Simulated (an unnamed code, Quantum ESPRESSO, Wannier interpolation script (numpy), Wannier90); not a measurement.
# AlPt: spin Hall conductivity from Wannier functions, part 2 of 2

Aim: the intrinsic spin Hall conductivity of AlPt and its change with filling.

Quantum ESPRESSO and Wannier90; PBEsol, plane waves, spinors with spin–orbit coupling; Wannier interpolation.

So far. Step 2 (SCF on spinors): The run, held to time reversal, converged; its Fermi energy lies at 17.08 eV on this program's zero.

**7. Check of the interpolation**

Level of this step: PBEsol plane-wave DFT on spinors with spin-orbit coupling, PseudoDojo norm-conserving fully relativistic potentials; Wannier interpolation (Wannier90).

Before any sum the model is held against the path.

File w.win:

```
(the same file with)
geninterp = true
```

Launch:

```bash
OMP_NUM_THREADS=1 postw90.x w > geninterp.out
```

What it wrote:

```text
[excerpt: banners, tables of k-points and intermediate centres left out]
                                    SYSTEM
                                    ------
                              Lattice Vectors (Ang)
                    a_1     3.091546   0.000000   0.000000
                    a_2     0.000000   3.091546   0.000000
                    a_3     0.000000   0.000000   3.091546
                   Unit Cell Volume:      29.54794  (Ang^3)
                        Reciprocal-Space Vectors (Ang^-1)
                    b_1     2.032376   0.000000   0.000000
                    b_2     0.000000   2.032376   0.000000
                    b_3     0.000000   0.000000   2.032376
 *----------------------------------------------------------------------------*
 |   Site       Fractional Coordinate          Cartesian Coordinate (Ang)     |
 +----------------------------------------------------------------------------+
 | al   1   0.00000   0.00000   0.00000   |    0.00000   0.00000   0.00000    |
 | pt   1   0.50000   0.50000   0.50000   |    1.54577   1.54577   1.54577    |
 *----------------------------------------------------------------------------*
 *-------------------------------- POSTW90 -----------------------------------*
 |  Number of Wannier Functions               :                26             |
 |  Number of electrons per state             :                 1             |
 |  Scissor shift applied to conduction bands :             0.000             |
 |  Number of valence bands                   :       not defined             |
 |  Fermi energy (eV)                         :             0.000             |
 |  Output verbosity (1=low, 5=high)          :                 1             |
 |  Timing Level (1=low, 5=high)              :                 1             |
[... cut ...]
 |  Global interpolation k-points defined     :                 F             |
 *----------------------------------------------------------------------------*
 *----------------------------------------------------------------------------*
 *------------------------Generic Band Interpolation--------------------------*
 |  Compute Properties at given k-points      :                 T             |
 |  Calculate band gradients                  :                 F             |
 |  Write data into a single file             :                 T             |
 *----------------------------------------------------------------------------*
 *---------------------------------- K-MESH ----------------------------------*
 +----------------------------------------------------------------------------+
 |                    Distance to Nearest-Neighbour Shells                    |
 |                    ------------------------------------                    |
 |          Shell             Distance (Ang^-1)          Multiplicity         |
 |          -----             -----------------          ------------         |
 +----------------------------------------------------------------------------+
 | The b-vectors are chosen automatically                                     |
 | The following shells are used:                       1                     |
 +----------------------------------------------------------------------------+
 |                        Shell   # Nearest-Neighbours                        |
 |                        -----   --------------------                        |
 |                          1               6                                 |
 +----------------------------------------------------------------------------+
 | Completeness relation is fully satisfied [Eq. (B1), PRB 56, 12847 (1997)]  |
 +----------------------------------------------------------------------------+
 |                  b_k Vectors (Ang^-1) and Weights (Ang^2)                  |
 |                  ----------------------------------------                  |
 |            No.         b_k(x)      b_k(y)      b_k(z)        w_b           |
 |            ---        --------------------------------     --------        |
 +----------------------------------------------------------------------------+
 |                           b_k Directions (Ang^-1)                          |
 |                           -----------------------                          |
 |            No.           x           y           z                         |
 |            ---        --------------------------------                     |
 +----------------------------------------------------------------------------+
 Reading restart information from file w.chk :
 written on   at 22:07:28 ... done
 *---------------------------------------------------------------------------*
 |                      Generic Band Interpolation routines                  |
 *---------------------------------------------------------------------------*
 |                                All done.                                  |
 *---------------------------------------------------------------------------*
 *===========================================================================*
 *===========================================================================*
 All done: postw90 exiting
```

On 1 MPI rank of Arm Neoverse V2, shared host.

Wannier model against the run's bands. Electronic bands along the path, in eV, zero at the Fermi level; # counts the bands kept:

```csv
point,#5,#6,#9,#10,#11,#12,#13,#14
Γ,-3.02,-3.02,-2.24,-2.24,3.00,3.00,3.92,3.92
halfway,-3.84,-3.84,-2.52,-2.52,0.14,0.14,5.34,5.34
X,-4.59,-4.59,-2.48,-2.48,-0.99,-0.99,10.51,10.51
halfway,-4.25,-4.25,-3.13,-3.13,-1.05,-1.05,4.32,4.32
M,-3.73,-3.73,-3.02,-3.02,-1.56,-1.56,0.72,0.72
halfway,-4.38,-4.38,-3.15,-3.15,0.88,0.88,1.97,1.97
Γ,-3.02,-3.02,-2.24,-2.24,3.00,3.00,3.92,3.92
halfway,-4.75,-4.75,-3.62,-3.62,2.61,2.61,2.65,2.65
R,-1.53,-1.53,0.21,0.21,0.42,0.42,1.87,1.87
halfway,-4.47,-4.47,-1.85,-1.85,-0.86,-0.86,4.05,4.05
X,-4.59,-4.59,-2.48,-2.48,-0.99,-0.99,10.51,10.51
```

The same for DFT:

```csv
point,#5,#6,#9,#10,#11,#12,#13,#14
Γ,-3.02,-3.02,-2.24,-2.24,3.00,3.00,3.92,3.92
X,-4.60,-4.60,-2.48,-2.48,-1.01,-1.01,5.95,5.95
M,-3.73,-3.73,-3.01,-3.01,-1.56,-1.56,0.80,0.80
Γ,-3.02,-3.02,-2.24,-2.24,3.00,3.00,3.92,3.92
R,-1.52,-1.52,0.41,0.41,0.43,0.43,2.08,2.08
X,-4.60,-4.60,-2.48,-2.48,-1.01,-1.01,5.95,5.95
```

Numbers from this step:

```
miss along the path near the Fermi energy, r.m.s.  : 0.0506 eV
miss along the path near the Fermi energy, largest : 0.1954 eV
```

**8. Sums over the zone**

The spin Berry curvature peaks sharply where spin–orbit coupling splits states near the Fermi energy, so the sum is repeated on finer meshes, and a temperature smooths the occupation step.

A script takes Wannier90's subspace and gauge as they are, with no iterations of its own, and reads the exact spin matrices. Pairs of states closer than 0.02 eV are damped in the spin and orbital sums (the key broadening serves the optics alone). Meshes are rounded to multiples of the Wannier mesh, and the results are averaged over the point group, which imposes its zeros and equalities. The key l_leaves_out drops the listed p shells from the orbital operator. 

File berry.in:

```
seed = w
model = wannier90
reduce_mesh = true
fermi_energy = 17.07569
temperature = 300
threads = 2
electrons = 13
meshes = 30 30 30  70 70 70  100 100 100
outer_window = 5.12 49.78
frozen_window = 5.12 20.08
l_leaves_out = 4  # p shells of the metals
broadening = 0.1
```

Launch:

```bash
python berry.py berry.in
```

What it wrote:

```text
Wannier interpolation of Berry-phase quantities

 bands 54, functions 26, k-points 125 (5 5 5), neighbours 6
 states in the outer window: 48 to 52; frozen: 14 to 18
 subspace: Omega_I = 23.4386 A^2 [...]; least singular value of the projections 2.21e-01; [...]; share on the trial orbitals 0.9764
 total spread 39.8164 A^2
   n      centre (A)                     spread (A^2)
   1    0.0000    0.0000    0.0000     1.5926
   2    0.0000    0.0000    0.0000     1.5926
   3    0.0000    0.0000    0.0000     1.6394
   4    0.0000    0.0000    0.0000     1.6394
   5    0.0000    0.0000    0.0000     1.6394
   6    0.0000    0.0000    0.0000     1.6394
[...]
sums are averaged over 96 operations of the point group (48 with time reversal)
 Fermi level of the model for 13 electrons at 300 K: 16.8655 eV (-210 meV from the typed one)
 model ready after 6 s

 anomalous Hall conductivity at the Fermi level (S/cm)
   mesh            T = 0: yz          zx          xy    |  T: yz          zx          xy       seconds   points summed
   30   30   30          0.0         0.0         0.0  |         0.0         0.0         0.0      15.4     27000
   70   70   70          0.0         0.0         0.0  |         0.0         0.0         0.0       8.6     15000
  100  100  100          0.0         0.0         0.0  |         0.0         0.0         0.0      20.3     35750
 mesh 30 30 30: spin Hall z:xy x:yz y:zx     447.7     447.7     447.7; orbital     403.0     403.0     403.0; Nernst   0.000   0.000   0.000
 mesh 70 70 70: spin Hall z:xy x:yz y:zx     437.8     437.8     437.8; orbital     413.0     413.0     413.0; Nernst   0.000   0.000   0.000
 mesh 100 100 100: spin Hall z:xy x:yz y:zx     437.4     437.4     437.4; orbital     413.6     413.6     413.6; Nernst   0.000   0.000   0.000
 largest part removed by the averaging on the shifted mesh 30 30 30 (noise of model and mesh): ahc 0, shc 16, ohc 37

 at the Fermi level, T = 300 K: states below 13.000, density of states 0.729 /eV a cell
[...]
plasma energies xx yy zz (eV):    7.376    7.376    7.376
[...]
spin Hall conductivity ((hbar/e) S/cm); rows current, columns field
   x         0.0        0.0        0.0
             0.0        0.0      437.4
             0.0     -437.4        0.0
   y         0.0        0.0     -437.4
             0.0        0.0        0.0
           437.4        0.0        0.0
   z         0.0      437.4        0.0
          -437.4        0.0        0.0
             0.0        0.0        0.0
 orbital (atom-centred) Hall conductivity ((hbar/e) S/cm); rows current, columns field
   x         0.0        0.0        0.0
             0.0        0.0      413.6
             0.0     -413.6        0.0
   y         0.0        0.0     -413.6
             0.0        0.0        0.0
           413.6        0.0        0.0
   z         0.0      413.6        0.0
          -413.6        0.0        0.0
             0.0        0.0        0.0
[...]
done after 50 s
```

Wall time 51 s (2 threads); peak memory 0.4 GiB.

The model misses the run's bands near the Fermi energy by more than 50 meV r.m.s. or 400 meV, so its sums are not taken as properties.

Read from the output:

```yaml
least_singular_value_of_the_projections: 0.2212
miss_along_the_path_near_the_fermi_energy_r_m_s: 0.0506 eV
miss_along_the_path_near_the_fermi_energy_largest: 0.1954 eV
```

**9. Spin Hall conductivity by postw90**

postw90 gives one component by its own formula, as a check of size and sign.

File w.win:

```
(the same file with)
berry = true
berry_task = shc
shc_method = qiao
berry_kmesh = 20 20 20
shc_alpha = 1
shc_beta = 2
shc_gamma = 3
kubo_adpt_smr = false
kubo_smr_fixed_en_width = 0.05
fermi_energy_min = 16.0757
fermi_energy_max = 18.0757
fermi_energy_step = 0.1
```

Launch:

```bash
OMP_NUM_THREADS=1 mpirun -n 2 postw90.x w > shc.out
```

What it wrote:

```text
[excerpt: banners, tables of k-points and intermediate centres left out]
                                    SYSTEM
                                    ------
                              Lattice Vectors (Ang)
                    a_1     3.091546   0.000000   0.000000
                    a_2     0.000000   3.091546   0.000000
                    a_3     0.000000   0.000000   3.091546
                   Unit Cell Volume:      29.54794  (Ang^3)
                        Reciprocal-Space Vectors (Ang^-1)
                    b_1     2.032376   0.000000   0.000000
                    b_2     0.000000   2.032376   0.000000
                    b_3     0.000000   0.000000   2.032376
 *----------------------------------------------------------------------------*
 |   Site       Fractional Coordinate          Cartesian Coordinate (Ang)     |
 +----------------------------------------------------------------------------+
 | al   1   0.00000   0.00000   0.00000   |    0.00000   0.00000   0.00000    |
 | pt   1   0.50000   0.50000   0.50000   |    1.54577   1.54577   1.54577    |
 *----------------------------------------------------------------------------*
 *-------------------------------- POSTW90 -----------------------------------*
 |  Number of Wannier Functions               :                26             |
 |  Number of electrons per state             :                 1             |
 |  Scissor shift applied to conduction bands :             0.000             |
 |  Number of valence bands                   :       not defined             |
 |  Fermi energy     :      21 steps from   16.076 to   18.076 eV             |
 |  Output verbosity (1=low, 5=high)          :                 1             |
 |  Timing Level (1=low, 5=high)              :                 1             |
[... cut ...]
 +----------------------------------------------------------------------------+
 | Completeness relation is fully satisfied [Eq. (B1), PRB 56, 12847 (1997)]  |
 +----------------------------------------------------------------------------+
 |                  b_k Vectors (Ang^-1) and Weights (Ang^2)                  |
 |                  ----------------------------------------                  |
 |            No.         b_k(x)      b_k(y)      b_k(z)        w_b           |
 |            ---        --------------------------------     --------        |
 +----------------------------------------------------------------------------+
 |                           b_k Directions (Ang^-1)                          |
 |                           -----------------------                          |
 |            No.           x           y           z                         |
 |            ---        --------------------------------                     |
 +----------------------------------------------------------------------------+
 Reading restart information from file w.chk :
 written on   at 22:07:28 ... done
 Reading overlaps from w.mmn in get_AA_R
 Reading spin matrices from w.spn in get_SS_R : Created
 Reading spin matrices from w.spn in get_SHC_R : Created
 Reading overlaps from w.mmn in get_SHC_R
 Properties calculated in module  b e r r y
   * Spin Hall Conductivity
     Qiao's SHC (Phys.Rev.B 98.214402)
     Fermi energy scan
 Calculation started
 Interpolation grid: 20 20 20
 Using fixed smearing
       fixed smearing width    0.050 eV
 Output data files related to Spin Hall conductivity:
   * w-shc-fermiscan.dat
 All done: postw90 exiting
```

On 2 MPI ranks.

T = 0 K, mesh [20, 20, 20]. Spin Hall conductivity, z:xy against shift of the Fermi energy, zero at the Fermi energy typed for the model:

```csv
shift of the Fermi energy (eV),"spin Hall conductivity, z:xy ((hbar/e) S/cm)"
-1.000,652
-0.900,646
-0.800,1188
-0.700,1050
-0.600,1239
-0.500,657
-0.400,688
-0.300,677
-0.200,390
-0.100,370
0.000,354
0.100,303
0.200,204
0.300,197
0.400,177
0.500,29.4
0.600,27.7
0.700,20.1
0.800,-24.5
0.900,-81.8
1.000,-2101
```

The scan is centred on the Fermi energy typed for the model. At zero temperature and on this coarse mesh it is a rough check.

**10. Results**

```yaml
hall_conductivities: none obtained
```

**Reading.** No Hall value is taken from this chain: the model missed its limits, as told above.

[Logs and program files are shortened in this print: banners, set-up blocks, solver, clock and traceback lines can be left out without a mark of their own.]

[Logs are printed without paths, hosts, clocks, repeated set-up lines and the standing remarks that a program may print on its own settings, such as how far it seeks lower states.]

[Hosts, paths, dates, database ids (printed as entryN), source tags and the programs' standing remarks are cut or masked in the printed files.]

[Where a cell is said to come from a database of computed structures, the database is the Materials Project.]

[Lattice constants of own cells that a recipe calls measured were typed without a cited source.]

[This study's Quantum ESPRESSO runs used version 7.5.]
